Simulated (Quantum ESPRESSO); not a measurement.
# Monolayer T-CdI2: surface electronic structure, part 3 of 4

Wanted: the bands by layer, the work function or ionisation potential, and valence spectra of monolayer T-CdI2. Spin–orbit coupling is left out of the bands unless a step names it.

Quantum ESPRESSO 7.5; DFT, PBEsol, plane waves, ultrasoft GBRV pseudopotentials, scalar-relativistic.

So far, gap on the k-mesh (eV): step 2 (relaxation) 2.48.

## 5. Bands by layer

The bands are solved at chosen points on the fixed potential, and their plane-wave coefficients give each state's share by layer.

bands.in

```
&control
  calculation = 'bands'
  prefix = 'pes'
  outdir = './tmp'
  pseudo_dir = './pp'
  verbosity = 'high'
/
&system
  ibrav = 0
  nat = 3
  ntyp = 2
  ecutwfc = 40.0
  ecutrho = 200.0
  occupations = 'smearing'
  nbnd = 21
  smearing = 'fd'
  degauss = 0.00147
/
&electrons
  conv_thr = 1.8e-08
  mixing_beta = 0.3
  electron_maxstep = 120
  mixing_mode = 'local-TF'
  diago_full_acc = .true.
/
ATOMIC_SPECIES
I 126.9045 i_pbesol_v1.uspp.F.UPF
Cd 112.4140 cd_pbesol_v1.uspp.F.UPF
CELL_PARAMETERS angstrom
 4.244000150 0.000000000 0.000000000
 -2.122000080 3.675410230 0.000000000
 0.000000000 0.000000000 18.418527770
ATOMIC_POSITIONS crystal
I 0.333333330 0.666666670 0.591561560
Cd 0.000000000 0.000000000 0.500000000
I 0.666666670 0.333333330 0.408438440
K_POINTS crystal
48
 0.33333333 0.33333333 0.00000000 1
 0.31666667 0.31666667 0.00000000 1
 0.30000000 0.30000000 0.00000000 1
 0.28333333 0.28333333 0.00000000 1
 0.26666667 0.26666667 0.00000000 1
 0.25000000 0.25000000 0.00000000 1
 ! [... 40 more points ...]
 0.36666667 0.26666667 0.00000000 1
 0.35000000 0.30000000 0.00000000 1
```

Run with:

```
$ OMP_NUM_THREADS=1 mpirun -n 4 pw.x -nk 4 -in bands.in > bands.out
```

Output:

```text
[banner, memory and clock lines left out]
Program PWSCF v.7.5 starts

          URL

     Atomic positions and unit cell read from directory:
     ./tmp/pes.save/

     Message from routine setup:
     using ibrav=0 with symmetry is DISCOURAGED, use correct ibrav instead

     G-vector sticks info

     bravais-lattice index     =            0
     lattice parameter (alat)  =       8.0200  a.u.
     unit-cell volume          =    1938.7987 (a.u.)^3
     number of atoms/cell      =            3
     number of atomic types    =            2
     number of electrons       =        26.00
     number of Kohn-Sham states=           21
     kinetic-energy cutoff     =      40.0000  Ry
     charge density cutoff     =     200.0000  Ry
     Exchange-correlation= SLA  PW   PSX  PSC
                           (   1   4  10   8   0   0   0)

     celldm(1)=   8.019998  celldm(2)=   0.000000  celldm(3)=   0.000000
     celldm(4)=   0.000000  celldm(5)=   0.000000  celldm(6)=   0.000000

     crystal axes: (cart. coord. in units of alat)
               a(1) = (   1.000000   0.000000   0.000000 )
               a(2) = (  -0.500000   0.866025   0.000000 )
               a(3) = (   0.000000   0.000000   4.339898 )

     reciprocal axes: (cart. coord. in units 2 pi/alat)
               b(1) = (  1.000000  0.577351 -0.000000 )
               b(2) = (  0.000000  1.154701  0.000000 )
               b(3) = (  0.000000 -0.000000  0.230420 )

     PseudoPot. # 1 for I  read from file:
     ./pp/i_pbesol_v1.uspp.F.UPF
     Pseudo is Ultrasoft + core correction, Zval =  7.0
     Generated by new atomic code, or converted to UPF format
     Using radial grid of  893 points,  6 beta functions with:
                l(1) =   0
                l(2) =   0
                l(3) =   1
                l(4) =   1
                l(5) =   2
                l(6) =   2
     Q(r) pseudized with  8 coefficients,  rinner =    1.500   1.500   1.500
                                                       1.500   1.500

     PseudoPot. # 2 for Cd read from file:
     ./pp/cd_pbesol_v1.uspp.F.UPF
     Pseudo is Ultrasoft + core correction, Zval = 12.0
     Generated by new atomic code, or converted to UPF format
     Using radial grid of  889 points,  6 beta functions with:
                l(1) =   0
                l(2) =   0
                l(3) =   1
                l(4) =   1
                l(5) =   2
                l(6) =   2
     Q(r) pseudized with  6 coefficients,  rinner =    1.000   1.000   1.000
                                                       1.000   1.000

     atomic species   valence    mass     pseudopotential
     I                 7.00   126.90450     I ( 1.00)
     Cd               12.00   112.41400     Cd( 1.00)

     12 Sym. Ops., with inversion, found

                                    s                        frac. trans.

      isym =  1     identity

 cryst.   s( 1) = (     1          0          0      )
                  (     0          1          0      )
                  (     0          0          1      )

 cart.    s( 1) = (  1.0000000 -0.0000000  0.0000000 )
                  (  0.0000000  1.0000000  0.0000000 )
                  (  0.0000000  0.0000000  1.0000000 )

      isym =  2     180 deg rotation - cart. axis [1,0,0]

 cryst.   s( 2) = (     1          0          0      )
                  (    -1         -1          0      )
                  (     0          0         -1      )

 cart.    s( 2) = (  1.0000000  0.0000000  0.0000000 )
                  (  0.0000000 -1.0000000  0.0000000 )
                  (  0.0000000  0.0000000 -1.0000000 )

      isym =  3     120 deg rotation - cryst. axis [0,0,1]

 cryst.   s( 3) = (     0          1          0      )
                  (    -1         -1          0      )
                  (     0          0          1      )

 cart.    s( 3) = ( -0.5000000 -0.8660258  0.0000000 )
                  (  0.8660250 -0.5000000  0.0000000 )
                  (  0.0000000  0.0000000  1.0000000 )

      isym =  4     120 deg rotation - cryst. axis [0,0,-1]

 cryst.   s( 4) = (    -1         -1          0      )
                  (     1          0          0      )
                  (     0          0          1      )

 cart.    s( 4) = ( -0.5000000  0.8660258  0.0000000 )
                  ( -0.8660250 -0.5000000  0.0000000 )
                  (  0.0000000  0.0000000  1.0000000 )

      isym =  5     180 deg rotation - cryst. axis [0,1,0]

 cryst.   s( 5) = (    -1         -1          0      )
[...]
cart.    s( 5) = ( -0.5000000 -0.8660258  0.0000000 )
[...]
isym =  6     180 deg rotation - cryst. axis [1,1,0]

 cryst.   s( 6) = (     0          1          0      )
[...]
cart.    s( 6) = ( -0.5000000  0.8660258  0.0000000 )
[...]
isym =  7     inversion

 cryst.   s( 7) = (    -1          0          0      )
[...]
cart.    s( 7) = ( -1.0000000  0.0000000  0.0000000 )
[...]
isym =  8     inv. 180 deg rotation - cart. axis [1,0,0]

 cryst.   s( 8) = (    -1          0          0      )
[...]
cart.    s( 8) = ( -1.0000000 -0.0000000  0.0000000 )
[...]
isym =  9     inv. 120 deg rotation - cryst. axis [0,0,1]

 cryst.   s( 9) = (     0         -1          0      )
[...]
cart.    s( 9) = (  0.5000000  0.8660258  0.0000000 )
[...]
isym = 10     inv. 120 deg rotation - cryst. axis [0,0,-1]

 cryst.   s(10) = (     1          1          0      )
[...]
cart.    s(10) = (  0.5000000 -0.8660258  0.0000000 )
[...]
isym = 11     inv. 180 deg rotation - cryst. axis [0,1,0]

 cryst.   s(11) = (     1          1          0      )
                  (     0         -1          0      )
                  (     0          0          1      )

 cart.    s(11) = (  0.5000000  0.8660258  0.0000000 )
                  (  0.8660250 -0.5000000  0.0000000 )
                  (  0.0000000  0.0000000  1.0000000 )

      isym = 12     inv. 180 deg rotation - cryst. axis [1,1,0]

 cryst.   s(12) = (     0         -1          0      )
                  (    -1          0          0      )
                  (     0          0          1      )

 cart.    s(12) = (  0.5000000 -0.8660258  0.0000000 )
                  ( -0.8660250 -0.5000000  0.0000000 )
                  (  0.0000000  0.0000000  1.0000000 )

   Cartesian axes

     site n.     atom                  positions (alat units)
         1        I      tau(   1) = (  -0.0000000   0.5773500   2.5673168  )
[...]
k(   11) = (   0.1666667   0.2886753   0.0000000), wk =   0.0416667
        k(   12) = (   0.1500000   0.2598077   0.0000000), wk =   0.0416667
        k(   13) = (   0.1333333   0.2309402   0.0000000), wk =   0.0416667
        k(   14) = (   0.1166667   0.2020727   0.0000000), wk =   0.0416667
        k(   15) = (   0.1000000   0.1732052   0.0000000), wk =   0.0416667
        k(   16) = (   0.0833333   0.1443376   0.0000000), wk =   0.0416667
[...]
cryst. coord.
[...]
k(   41) = (   0.4666667   0.0666667   0.0000000), wk =   0.0416667
        k(   42) = (   0.4500000   0.1000000   0.0000000), wk =   0.0416667
        k(   43) = (   0.4333333   0.1333333   0.0000000), wk =   0.0416667
        k(   44) = (   0.4166667   0.1666667   0.0000000), wk =   0.0416667
        k(   45) = (   0.4000000   0.2000000   0.0000000), wk =   0.0416667
        k(   46) = (   0.3833333   0.2333333   0.0000000), wk =   0.0416667
        k(   47) = (   0.3666667   0.2666667   0.0000000), wk =   0.0416667
        k(   48) = (   0.3500000   0.3000000   0.0000000), wk =   0.0416667

     Dense  grid:    92509 G-vectors     FFT dimensions: (  40,  40, 160)

     Smooth grid:    66063 G-vectors     FFT dimensions: (  36,  36, 144)

     Dynamical RAM for                 wfc:       2.65 MB

     Dynamical RAM for     wfc (w. buffer):       2.65 MB

     Dynamical RAM for           str. fact:       2.82 MB

     Dynamical RAM for           local pot:       0.00 MB

     Dynamical RAM for          nlocal pot:       6.82 MB

     Dynamical RAM for                qrad:       2.27 MB

     Dynamical RAM for          rho,v,vnew:      10.09 MB

     Dynamical RAM for           G-vectors:       5.80 MB

     Dynamical RAM for          h,s,v(r/c):       0.08 MB

     Dynamical RAM for          <psi|beta>:       0.02 MB

     Dynamical RAM for                 psi:       5.31 MB

     Dynamical RAM for                hpsi:       5.31 MB

     Dynamical RAM for                spsi:       5.31 MB

     Dynamical RAM for      wfcinit/wfcrot:       5.32 MB

     Dynamical RAM for           addusdens:      67.40 MB

     Check: negative core charge=   -0.000002

     The potential is recalculated from file :
     ./tmp/pes.save/charge-density

     negative rho (up, down):  2.095E-02 0.000E+00
     Starting wfcs are   17 randomized atomic wfcs +    4 random wfcs

     Band Structure Calculation
     Davidson diagonalization with overlap

     Computing kpt #:     1  of    12 on this pool

     Computing kpt #:     2  of    12 on this pool

     Computing kpt #:     3  of    12 on this pool

     Computing kpt #:     4  of    12 on this pool

     Computing kpt #:     5  of    12 on this pool

     Computing kpt #:     6  of    12 on this pool

     Computing kpt #:     7  of    12 on this pool

     Computing kpt #:     8  of    12 on this pool

     Computing kpt #:     9  of    12 on this pool

     Computing kpt #:    10  of    12 on this pool

     Computing kpt #:    11  of    12 on this pool

     Computing kpt #:    12  of    12 on this pool

     ethr =  6.92E-11,  avg # of iterations = 57.2

     End of band structure calculation

          k = 0.3333 0.5774 0.0000 (  8268 PWs)   bands (ev):

   -13.8884 -13.8884  -9.8274  -9.8273  -9.7568  -9.7414  -9.7414  -6.3177
    -4.9200  -4.9200  -4.5940  -3.0873  -3.0873   0.6744   3.6728   3.6728
     5.1507   5.3374   5.7221   5.8535   5.8535

          k = 0.3167 0.5485 0.0000 (  8272 PWs)   bands (ev):

   -13.8932 -13.8870  -9.8357  -9.8252  -9.7619  -9.7442  -9.7296  -6.3179
    -4.9459  -4.9121  -4.5468  -3.1382  -3.0357   0.6722   3.6165   3.7214
     5.1071   5.2941   5.6995   5.8141   5.8825

          k = 0.3000 0.5196 0.0000 (  8292 PWs)   bands (ev):

   -13.9043 -13.8868  -9.8501  -9.8268  -9.7696  -9.7403  -9.7174  -6.3155
    -5.0005  -4.8761  -4.4416  -3.1905  -2.9826   0.6702   3.5415   3.7765
     5.0066   5.2067   5.6548   5.6933   5.8984

          k = 0.2833 0.4907 0.0000 (  8284 PWs)   bands (ev):

   -13.9224 -13.8879  -9.8675  -9.8299  -9.7755  -9.7365  -9.7080  -6.3061
    -5.0444  -4.8186  -4.3146  -3.2396  -2.9328   0.6729   3.4622   3.8266
     4.8798   5.1063   5.5351   5.5562   5.8982

          k = 0.2667 0.4619 0.0000 (  8286 PWs)   bands (ev):

   -13.9478 -13.8905  -9.8853  -9.8334  -9.7804  -9.7343  -9.7036  -6.2867
    -5.0628  -4.7469  -4.1788  -3.2800  -2.8899   0.6830   3.3908   3.8589
     4.7460   4.9982   5.3869   5.3938   5.8560

          k = 0.2500 0.4330 0.0000 (  8294 PWs)   bands (ev):

   -13.9803 -13.8945  -9.9018  -9.8368  -9.7850  -9.7341  -9.7049  -6.2555
    -5.0501  -4.6682  -4.0400  -3.3056  -2.8568   0.7017   3.3353   3.8593
     4.6150   4.8826   5.2015   5.2727   5.7235

          k = 0.2333 0.4041 0.0000 (  8298 PWs)   bands (ev):

   -14.0194 -13.9000  -9.9164  -9.8400  -9.7898  -9.7359  -9.7122  -6.2127
    -5.0041  -4.5883  -3.9017  -3.3102  -2.8351   0.7289   3.2995   3.8164
     4.4882   4.7656   5.0100   5.1903   5.5406

          k = 0.2167 0.3753 0.0000 (  8296 PWs)   bands (ev):

   -14.0641 -13.9069  -9.9287  -9.8434  -9.7948  -9.7398  -9.7245  -6.1600
    -4.9245  -4.5108  -3.7672  -3.2897  -2.8254   0.7641   3.2835   3.7278
     4.3586   4.6493   4.8447   5.1324   5.3493

          k = 0.2000 0.3464 0.0000 (  8274 PWs)   bands (ev):

[...]
4.2145   4.5240   4.7272   5.1048   5.1684

          k = 0.1833 0.3175 0.0000 (  8278 PWs)   bands (ev):

[...]
4.0544   4.3840   4.6627   5.0097   5.1080

          k = 0.1667 0.2887 0.0000 (  8270 PWs)   bands (ev):

[...]
3.8923   4.2345   4.6289   4.8924   5.1198

          k = 0.1500 0.2598 0.0000 (  8266 PWs)   bands (ev):

[...]
3.7514   4.0841   4.5740   4.8560   5.1007

          k = 0.1333 0.2309 0.0000 (  8268 PWs)   bands (ev):

[...]
3.6543   3.9398   4.4771   4.9038   5.0309

          k = 0.1167 0.2021 0.0000 (  8262 PWs)   bands (ev):

[...]
3.5973   3.8071   4.3569   4.9274   4.9947

          k = 0.1000 0.1732 0.0000 (  8242 PWs)   bands (ev):

[...]
3.5570   3.6911   4.2208   4.8111   5.1015

          k = 0.0833 0.1443 0.0000 (  8230 PWs)   bands (ev):

[...]
3.5198   3.5977   4.0781   4.6939   5.2068

[...]
k = 0.4667 0.3464 0.0000 (  8286 PWs)   bands (ev):

[...]
3.8689   4.2872   5.7107   5.7460   6.0820

          k = 0.4500 0.3753 0.0000 (  8292 PWs)   bands (ev):

[...]
3.9467   4.1417   5.7481   5.7852   6.1926

          k = 0.4333 0.4041 0.0000 (  8294 PWs)   bands (ev):

[...]
4.0219   4.1241   5.7968   5.8263   6.2637

          k = 0.4167 0.4330 0.0000 (  8294 PWs)   bands (ev):

[...]
4.1664   4.3034   5.8506   5.8642   6.1913

          k = 0.4000 0.4619 0.0000 (  8302 PWs)   bands (ev):

   -13.9121 -13.9012  -9.8903  -9.8484  -9.7679  -9.7435  -9.6681  -6.3526
    -5.2262  -4.6170  -4.2236  -3.1436  -2.9478   0.5305   3.4915   3.7260
     4.3743   4.5346   5.8896   5.8929   6.0806

          k = 0.3833 0.4907 0.0000 (  8304 PWs)   bands (ev):

   -13.9021 -13.8974  -9.8699  -9.8384  -9.7657  -9.7485  -9.6869  -6.3367
    -5.1400  -4.7395  -4.3277  -3.1685  -2.9704   0.6046   3.6121   3.6611
     4.6322   4.7979   5.8668   5.8916   5.9917

          k = 0.3667 0.5196 0.0000 (  8292 PWs)   bands (ev):

   -13.8940 -13.8938  -9.8506  -9.8303  -9.7629  -9.7511  -9.7069  -6.3252
    -5.0488  -4.8338  -4.4435  -3.1617  -3.0016   0.6491   3.6342   3.6782
     4.8935   5.0631   5.7676   5.8697   5.9517

          k = 0.3500 0.5485 0.0000 (  8280 PWs)   bands (ev):

   -13.8907 -13.8890  -9.8356  -9.8260  -9.7594  -9.7492  -9.7262  -6.3192
    -4.9644  -4.8946  -4.5468  -3.1317  -3.0410   0.6695   3.6407   3.6965
     5.0871   5.2677   5.7148   5.8498   5.8924

     XML data file, pseudopotentials, collected wavefunctions

                                        0.00s GPU  (     725 calls)
```

The job ended after 43 s (4 MPI ranks of Intel Xeon at 2.70GHz, shared host; 2.8 min of CPU time).

A(k,E), total over k along the path and E. Zero: valence-band maximum.

Ten even steps from '_' (0.0 eV⁻¹) to '@' (4.9 eV⁻¹), each cell a mean:
```
****====++++**==****##@@@@@@%%******==--------==--..--++****
__________..::++**==------------..__......______..::..______
__________________..--..____::--::::......::--::::__________
______________________..::::________________________________
__________..::----..__________......________________________
::::::--::..______..--::::----::__..::::..________..::::::::
________________________________________..::------..________
____________________________________________________________
____________________________________________________________
____________________________________________________________
________________::==++******++--::::----::::----::__________
****++++++++##%%##**%%%%@@@@@@@@##++--------------++**++++**
______..--::::..++==..______..----++**++==------::__________
::----::::--++++________________..::....::------==**++==--::
##****++==--________________________::::..____________--**##
__________________................______..::--::::----..____
::::--::----::::..................::::--::::..........::::::
____________________________________________..::::....______
____________________________________________________________
____________________________________________________________
____________________________________________________________
____________________________________________________________
```
Columns: k along the path (Å⁻¹) from 0 to 2.34; rows upwards: E (eV) from -6.84 to 6.31.

A(k,E), top over k along the path and E. Zero: valence-band maximum.

Ten even steps from '_' (0.00 eV⁻¹) to '@' (1.55 eV⁻¹), each cell a mean:
```
====----==++++==--====******++====++==--------==--..--====++
____________::++++--::......::::..__......______..::..______
__________________..::______::::::::......::::::..__________
______________________..::..________________________________
__________....::::..__________......________________________
::::::::....______..::::..::::..__....::..________..::::::::
________________________________________....::::::..________
____________________________________________________________
____________________________________________________________
____________________________________________________________
________________--++**######**------==--------==--__________
****++**++**%%@@%%##@@@@@@@@@@@@##==------------==++****++**
______::----::..++==..______..----++**++==------::__________
::--==::::--==++________________..::....::------==**++==--::
##++**++==--________________________..::..____________--**##
________________________________________..::--::::----..____
::::::::::::::::....................::::::::..............::
____________________________________________..........______
____________________________________________________________
____________________________________________________________
____________________________________________________________
____________________________________________________________
```
Columns: k along the path (Å⁻¹) from 0 to 2.34; rows upwards: E (eV) from -6.84 to 6.31.

(Continued in part 4 of 4.)

[Logs are printed without paths, hosts, clocks, repeated set-up lines and the standing remarks that a program may print on its own settings, such as how far it seeks lower states.]

[Hosts, paths, dates, database ids (printed as entryN), source tags and the programs' standing remarks are cut or masked in the printed files.]

[Maps of the electrostatic potential energy from the unnamed code leave out the sawtooth potential of an applied field or a dipole correction, so their vacuum need not be flat; work functions include it.]
